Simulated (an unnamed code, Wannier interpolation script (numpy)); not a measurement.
**NbW: Hall response under strain**

How sensitive is the Hall response of NbW to the lattice?

Main program and level: unnamed code; PBE, plane waves, spinors with spin–orbit coupling; Wannier interpolation.

Most raw output is cut from this account.

### 1. The starting structure

Symmetry: Cmmm, No. 65, orthorhombic system. The conventional cell has a = 3.235 Å, b = 4.547 Å, c = 4.598 Å, α = 90.00°, β = 90.00°, γ = 90.00°. Nearest to Nb lie 4 Nb at 2.79 Å and 4 W at 2.81 Å. W has 4 W at 2.79 Å and 4 Nb at 2.81 Å nearest. Farther neighbours are not listed.

The cell is taken from the Materials Project. The cell comes from a database of computed structures and need not be a phase that has been made.

### 2. The state with spin–orbit coupling, the unnamed code

Without spin–orbit coupling the spin Hall conductivity of a non-magnetic crystal vanishes, so the run uses two-component states. It also sets the energy scale for the windows of the Wannier step. A path through the zone is solved too, as a test for the model.

File input.yaml:

```yaml
crystal:
  lattice:
    - [1.61742925, -2.2736268592, 0.0]
    - [1.61742925, 2.2736268592, 0.0]
    - [0.0, 0.0, 4.5984946638]
  atoms:
    - { symbol: Nb, position: [0.0, 0.0, 0.0] }
    - { symbol: W, position: [0.5, 0.5, 0.5] }
kpoints:
  mp_grid: { grid: [8, 8, 5] }
  band_path:
    path:
      - [0.0, 0.0, 0.0]
      - [-0.5, 0.5, 0.0]
      - [-0.3765179691, 0.6234820309, 0.0]
      - [0.3765179691, 0.3765179691, 0.0]
      - [0.0, 0.0, 0.0]
      - [0.0, 0.0, 0.5]
    npoints: 15
scf:
  occupations: { method: fermi_dirac, width: 0.05 }
  n_extra_bands: 27
  max_iter: 120
hamiltonian:
  xc: pbe
magnetization:
  noncollinear: true
  spin_orbit: true
output:
  write_bands: true
  eigenvalues: true
checkpoint:
  write: ck
```

The run is started by

```sh
$ dft run input.yaml --threads 4 --pin off --max-ram 9216MiB --backend cpu --events-out ev --progress --plain --runs-dir out
```

Elapsed: 11 s, on 4 threads of AMD EPYC 9R14 (Zen 4), shared host; peak memory 0.7 GiB.

Numbers from this step:

| Item | Value |
| --- | --- |
| Fermi energy | 19.76 eV |

The run, held to time reversal, converged; its Fermi energy lies at 19.76 eV on this program's zero.

### 3. Overlaps and projections

Hall sums need up to millions of k-points, far too many to solve directly. Wannier functions carry the Hamiltonian from a coarse mesh to any point. States in the frozen window are kept exactly on the mesh, and the wide outer window gives the s and p orbitals states to project on.

Trial orbitals: Nb 5s, Nb 5p, Nb 4d, W 6s, W 6p and W 5d (36 spinor functions). The windows are counted from the Fermi energy of the run before: outer to 37.8 eV above it, frozen to 3.0 eV.

input.yaml, the sections that differ from step 2:

```yaml
kpoints:
  mp_grid: { grid: [8, 8, 5] }
checkpoint:
  read: ck
output:
  wannier:
    kmesh: [5, 5, 3]
    projections:
      - { species: Nb, l: s, shell: 5 }
      - { species: Nb, l: p, shell: 5 }
      - { species: Nb, l: d, shell: 4 }
      - { species: W, l: s, shell: 6 }
      - { species: W, l: p, shell: 6 }
      - { species: W, l: d, shell: 5 }
    seedname: w
    disentanglement: { window: [12.03, 57.52], frozen_window: [12.03, 22.76] }
# crystal, scf, hamiltonian, magnetization: as in step 2
```

Elapsed: 16 s, on 4 threads; peak memory 0.93 GiB.

The run wrote the overlaps, projections and energies for the next step.

### 4. Sums over the zone

Now the model is summed over the zone. Several meshes show the convergence; the finer ones use the symmetry of the state to skip equivalent points.

A script picks the subspace from the projections, lowers the spread by a short descent, and takes spin and orbital operators from the orthonormalised projections. Pairs of states closer than 0.02 eV are damped in the spin and orbital sums (the key broadening serves the optics alone). Meshes are rounded to multiples of the Wannier mesh, and the results are averaged over the point group, which imposes its zeros and equalities. The tops of the windows are set anew from the energies on the Wannier mesh. The key l_leaves_out drops the listed p shells from the orbital operator. 

File berry.in:

```
seed = w
model = projections
fermi_energy = 19.75922
temperature = 100
threads = 4
electrons = 11
meshes = 20 20 12  45 45 27  65 65 39
reduce_mesh = true
outer_window = 12.03 56.14
frozen_window = 12.03 22.76
subspace_iterations = 15
spread_steps = 150
start = atomic
l_leaves_out = 2 5  # p shells of the metals
broadening = 0.1
bands_file = bands.tsv
path = 0 0 0  -0.5 0.5 0  -0.37651797 0.62348203 0  0.37651797 0.37651797 0  0 0 0  0 0 0.5
check_window = 1.5
```

The run is started by

```sh
$ python berry.py berry.in
```

It took 42 s on 4 threads; peak memory 0.45 GiB; 2 min of CPU time.

Counting electrons on the dense mesh moves the Fermi energy by -26 meV from the typed one; the mesh and smearing of the self-consistent run and the miss of the model all enter. All sums of the script use the moved value.

The model follows the run's bands within 1.5 eV of the Fermi energy to 31 meV r.m.s. and 123 meV at worst, inside the 50 and 400 meV that were set as limits.

On the meshes from coarse to fine the spin Hall component z:xy at 100 K reads -615, -621 and -615 (hbar/e) S/cm. The last step changes it by under 1 %, so at the Fermi energy the sum has settled for this model.

T = 100 K, mesh [65, 65, 39]. Table of spin Hall conductivity by shift of the Fermi energy, zero at the neutral filling; values in (hbar/e) S/cm:

```csv
shift of the Fermi energy (eV),z:xy,x:yz,y:zx
-1.50,-683,-170,-286
-1.40,-875,-264,-422
-1.35,-893,-317,-492
-1.25,-1065,-602,-664
-1.20,-1176,-652,-807
-1.10,-1120,-873,-1241
-1.00,-438,-654,-655
-0.95,-227,-554,-299
-0.85,-134,-527,68.1
-0.75,-196,-524,121
-0.70,-243,-576,138
-0.60,-443,-795,82.2
-0.55,-494,-769,91.2
-0.45,-372,-364,36.7
-0.35,-312,-131,-56
-0.30,-307,-136,-126
-0.20,-466,-314,-335
-0.10,-520,-576,-595
-0.05,-527,-640,-659
0.00,-615,-682,-708
0.05,-697,-689,-784
0.10,-763,-710,-849
0.20,-796,-731,-931
0.30,-699,-662,-915
0.35,-616,-644,-874
0.45,-528,-465,-635
0.55,-490,-316,-508
0.60,-525,-390,-558
0.70,-573,-447,-610
0.75,-572,-412,-625
0.85,-513,-437,-718
0.95,-459,-433,-756
1.00,-427,-428,-759
1.10,-368,-423,-724
1.20,-274,-397,-642
1.25,-183,-376,-601
1.35,132,-275,-540
1.40,262,-225,-499
1.50,86.3,-220,-473
```

### 5. Self-consistent run, the unnamed code

The cell is changed (volume strain +0.030, counted from the unstrained cell), and the chain is run anew.

The cell differs from the one that the last finished run ended in (a 2.790 → 2.818 Å, b 2.790 → 2.818 Å, c 4.598 → 4.644 Å).

input.yaml, the sections that differ from step 3:

```yaml
crystal:
  lattice:
    - [1.63344444, -2.29613948, 0.0]
    - [1.63344444, 2.29613948, 0.0]
    - [0.0, 0.0, 4.64402728]
  atoms:
    - { symbol: Nb, position: [0.0, 0.0, 0.0] }
    - { symbol: W, position: [0.5, 0.5, 0.5] }
kpoints:
  mp_grid: { grid: [8, 8, 5] }
  band_path:
    path:
      - [0.0, 0.0, 0.0]
      - [-0.5, 0.5, 0.0]
      - [-0.3765179688, 0.6234820312, 0.0]
      - [0.3765179688, 0.3765179688, 0.0]
      - [0.0, 0.0, 0.0]
      - [0.0, 0.0, 0.5]
    npoints: 15
output:
  write_bands: true
  eigenvalues: true
checkpoint:
  write: ck
# scf, hamiltonian, magnetization: as in step 3
```

The run is started by

```sh
$ dft run input.yaml --threads 4 --pin off --max-ram 9216MiB --backend cpu --events-out ev --progress --plain --runs-dir out
```

It took 5.8 s on 4 threads; peak memory 0.69 GiB; 22 s of CPU time.

Numbers from this step:

- Fermi energy: 19.08 eV

The run, held to time reversal, converged; its Fermi energy lies at 19.08 eV on this program's zero.

### 6. The Wannier set

The Wannier step is made anew for this run.

Trial orbitals: Nb 5s, Nb 5p, Nb 4d, W 6s, W 6p and W 5d (36 spinor functions). The windows are counted from the Fermi energy of the run before: outer to 37.0 eV above it, frozen to 3.0 eV.

input.yaml, the sections that differ from step 5:

```yaml
kpoints:
  mp_grid: { grid: [8, 8, 5] }
checkpoint:
  read: ck
output:
  wannier:
    kmesh: [5, 5, 3]
    projections:
      - { species: Nb, l: s, shell: 5 }
      - { species: Nb, l: p, shell: 5 }
      - { species: Nb, l: d, shell: 4 }
      - { species: W, l: s, shell: 6 }
      - { species: W, l: p, shell: 6 }
      - { species: W, l: d, shell: 5 }
    seedname: w
    disentanglement: { window: [11.48, 56.11], frozen_window: [11.48, 22.08] }
# crystal, scf, hamiltonian, magnetization: as in step 5
```

Run time: 17 s. Hardware: 4 threads; peak memory 0.94 GiB.

The run wrote the overlaps, projections and energies for the next step.

### 7. Sums over the zone

The script again builds its own model from the overlaps and sums it.

File berry.in:

```
seed = w
model = projections
fermi_energy = 19.08137
temperature = 100
threads = 4
electrons = 11
meshes = 20 20 12  45 45 27  65 65 39
reduce_mesh = true
outer_window = 11.48 54.72
frozen_window = 11.48 22.08
subspace_iterations = 15
spread_steps = 150
start = atomic
l_leaves_out = 2 5  # p shells of the metals
broadening = 0.05
bands_file = bands.tsv
path = 0 0 0  -0.5 0.5 0  -0.37651797 0.62348203 0  0.37651797 0.37651797 0  0 0 0  0 0 0.5
check_window = 1.5
```

The run is started by

```sh
$ python berry.py berry.in
```

Wall time 43 s (4 threads); peak memory 0.43 GiB; 2 min of CPU time.

Counting electrons on the dense mesh moves the Fermi energy by -23 meV from the typed one; the mesh and smearing of the self-consistent run and the miss of the model all enter. All sums of the script use the moved value.

The model follows the run's bands within 1.5 eV of the Fermi energy to 33 meV r.m.s. and 156 meV at worst, inside the 50 and 400 meV that were set as limits.

On the meshes from coarse to fine the spin Hall component z:xy at 100 K reads -514, -535 and -552 (hbar/e) S/cm. The last step changes it by about 3 %, in the same direction as the step before and not much less, so it is still drifting.

### 8. SCF on spinors, the unnamed code

The cell is changed (volume strain -0.030, counted from the unstrained cell), and the chain is run anew.

The cell differs from the one that the last finished run ended in (a 2.818 → 2.762 Å, b 2.818 → 2.762 Å, c 4.644 → 4.552 Å).

input.yaml, the sections that differ from step 6:

```yaml
crystal:
  lattice:
    - [1.60109046, -2.25065936, 0.0]
    - [1.60109046, 2.25065936, 0.0]
    - [0.0, 0.0, 4.55204205]
  atoms:
    - { symbol: Nb, position: [0.0, 0.0, 0.0] }
    - { symbol: W, position: [0.5, 0.5, 0.5] }
kpoints:
  mp_grid: { grid: [8, 8, 5] }
  band_path:
    path:
      - [0.0, 0.0, 0.0]
      - [-0.5, 0.5, 0.0]
      - [-0.3765179686, 0.6234820314, 0.0]
      - [0.3765179686, 0.3765179686, 0.0]
      - [0.0, 0.0, 0.0]
      - [0.0, 0.0, 0.5]
    npoints: 15
output:
  write_bands: true
  eigenvalues: true
checkpoint:
  write: ck
# scf, hamiltonian, magnetization: as in step 6
```

The run is started by

```sh
$ dft run input.yaml --threads 4 --pin off --max-ram 9216MiB --backend cpu --events-out ev --progress --plain --runs-dir out
```

Run time: 5.2 s. Hardware: 4 threads; peak memory 0.69 GiB.

This step gave:

| Item | Value |
| --- | --- |
| Fermi energy | 20.48 eV |

The run, held to time reversal, converged; its Fermi energy lies at 20.48 eV on this program's zero.

### 9. Overlaps and projections

Trial orbitals: Nb 5s, Nb 5p, Nb 4d, W 6s, W 6p and W 5d (36 spinor functions). The windows are counted from the Fermi energy of the run before: outer to 38.5 eV above it, frozen to 3.0 eV.

input.yaml, the sections that differ from step 8:

```yaml
kpoints:
  mp_grid: { grid: [8, 8, 5] }
checkpoint:
  read: ck
output:
  wannier:
    kmesh: [5, 5, 3]
    projections:
      - { species: Nb, l: s, shell: 5 }
      - { species: Nb, l: p, shell: 5 }
      - { species: Nb, l: d, shell: 4 }
      - { species: W, l: s, shell: 6 }
      - { species: W, l: p, shell: 6 }
      - { species: W, l: d, shell: 5 }
    seedname: w
    disentanglement:
      window: [12.61, 59.02]
      frozen_window: [12.61, 23.48]
      conv_tol: 1.0e-07
      mix: 1.0
    minimise: true
    conv_tol: 1.0e-05
    max_iter: 1500
    write_tb: true
# crystal, scf, hamiltonian, magnetization: as in step 8
```

It took 34 s on 4 threads; peak memory 0.92 GiB; 2 min of CPU time.

This step gave:

```
gauge-invariant spread                         : 34.99 Å²
total spread                                   : 41.77 Å²
line searches of the spread                    : 57
subspace iterations                            : 593
mean miss of frozen states between mesh points : 0.01130 eV
```

### 10. Sums over the zone

File berry.in:

```
seed = w
model = projections
fermi_energy = 20.48272
temperature = 100
threads = 4
electrons = 11
meshes = 20 20 12  40 40 24  60 60 36
reduce_mesh = true
outer_window = 12.61 57.66
frozen_window = 12.61 23.48
subspace_iterations = 15
spread_steps = 150
start = atomic
broadening = 0.05
bands_file = bands.tsv
path = 0 0 0  -0.5 0.5 0  -0.37651797 0.62348203 0  0.37651797 0.37651797 0  0 0 0  0 0 0.5
check_window = 1.5
```

The run is started by

```sh
$ python berry.py berry.in
```

Run time: 40 s. Hardware: 4 threads; peak memory 0.45 GiB; 1.9 min of CPU time.

Counting electrons on the dense mesh moves the Fermi energy by -30 meV from the typed one; the mesh and smearing of the self-consistent run and the miss of the model all enter. All sums of the script use the moved value.

The model follows the run's bands within 1.5 eV of the Fermi energy to 30 meV r.m.s. and 101 meV at worst, inside the 50 and 400 meV that were set as limits.

On the meshes from coarse to fine the spin Hall component z:xy at 100 K reads -710, -687 and -684 (hbar/e) S/cm. The last step changes it by under 1 %, so at the Fermi energy the sum has settled for this model.

### 11. The runs together

```
                 run  spin Hall conductivity ((hbar/e) S/cm)  miss along the path near the Fermi energy, r.m.s. (eV)  core-minutes
          unstrained                                    -615                                                  0.0305           4.7
volume strain +0.030                                    -552                                                  0.0330           4.4
volume strain -0.030                                    -684                                                  0.0295           5.3
```

The runs together, line z:xy. The spin Hall conductivity, z:xy by shift of the Fermi energy, zero at the neutral filling; values in (hbar/e) S/cm:

```csv
shift of the Fermi energy (eV),unstrained,volume strain +0.030,volume strain -0.030
-1.50,-683,-680,-788
-1.35,-893,-880,-1072
-1.20,-1176,-1036,-1242
-1.05,-741,-1101,-388
-0.95,-227,-425,-129
-0.80,-155,-144,-151
-0.65,-289,-323,-423
-0.50,-462,-481,-401
-0.35,-312,-336,-309
-0.20,-466,-389,-581
-0.05,-527,-490,-596
0.00,-615,-552,-684
0.05,-697,-640,-753
0.20,-796,-798,-811
0.35,-616,-633,-612
0.50,-494,-495,-475
0.65,-551,-571,-533
0.80,-534,-548,-522
0.95,-459,-461,-458
1.05,-396,-396,-400
1.20,-274,-270,-290
1.35,132,134,59.9
1.50,86.3,-8.6,125
```

The three components z:xy, x:yz and y:zx, in (ħ/e) S/cm:

| run | z:xy | x:yz | y:zx |
| --- | --- | --- | --- |
| unstrained | -615 | -682 | -708 |
| volume strain +0.030 | -552 | -661 | -713 |
| volume strain -0.030 | -684 | -676 | -762 |

### 12. Summary of results

| Property | Result |
| --- | --- |
| spin Hall conductivity z:xy, unstrained | -615 (hbar/e) S/cm |
| spin Hall conductivity z:xy, volume strain +0.030 | -552 (hbar/e) S/cm |
| spin Hall conductivity z:xy, volume strain -0.030 | -684 (hbar/e) S/cm |

In words: The component that moves most, z:xy, spans -684 to -552 (ħ/e) S/cm over the 3 runs whose values stand. Atoms moved with the cell and were not relaxed. The key l_leaves_out is set in some of the runs alone, so the orbital Hall values in their logs rest on different operators. Some of the Wannier steps also ran the program's own minimisation, which adds to their cost and isn't used in the sums. Only the intrinsic part is computed; wherever there are carriers, scattering adds side-jump and skew parts of either sign. The cell comes from a database of computed structures and need not be a phase that has been made.

[Logs and program files are shortened in this print: banners, set-up blocks, solver, clock and traceback lines can be left out without a mark of their own.]

[Logs are printed without paths, hosts, clocks, repeated set-up lines and the standing remarks that a program may print on its own settings, such as how far it seeks lower states.]

[Hosts, paths, dates, database ids (printed as entryN), source tags and the programs' standing remarks are cut or masked in the printed files.]

[Where a cell is said to come from a database of computed structures, the database is the Materials Project.]

[Lattice constants of own cells that a recipe calls measured were typed without a cited source.]
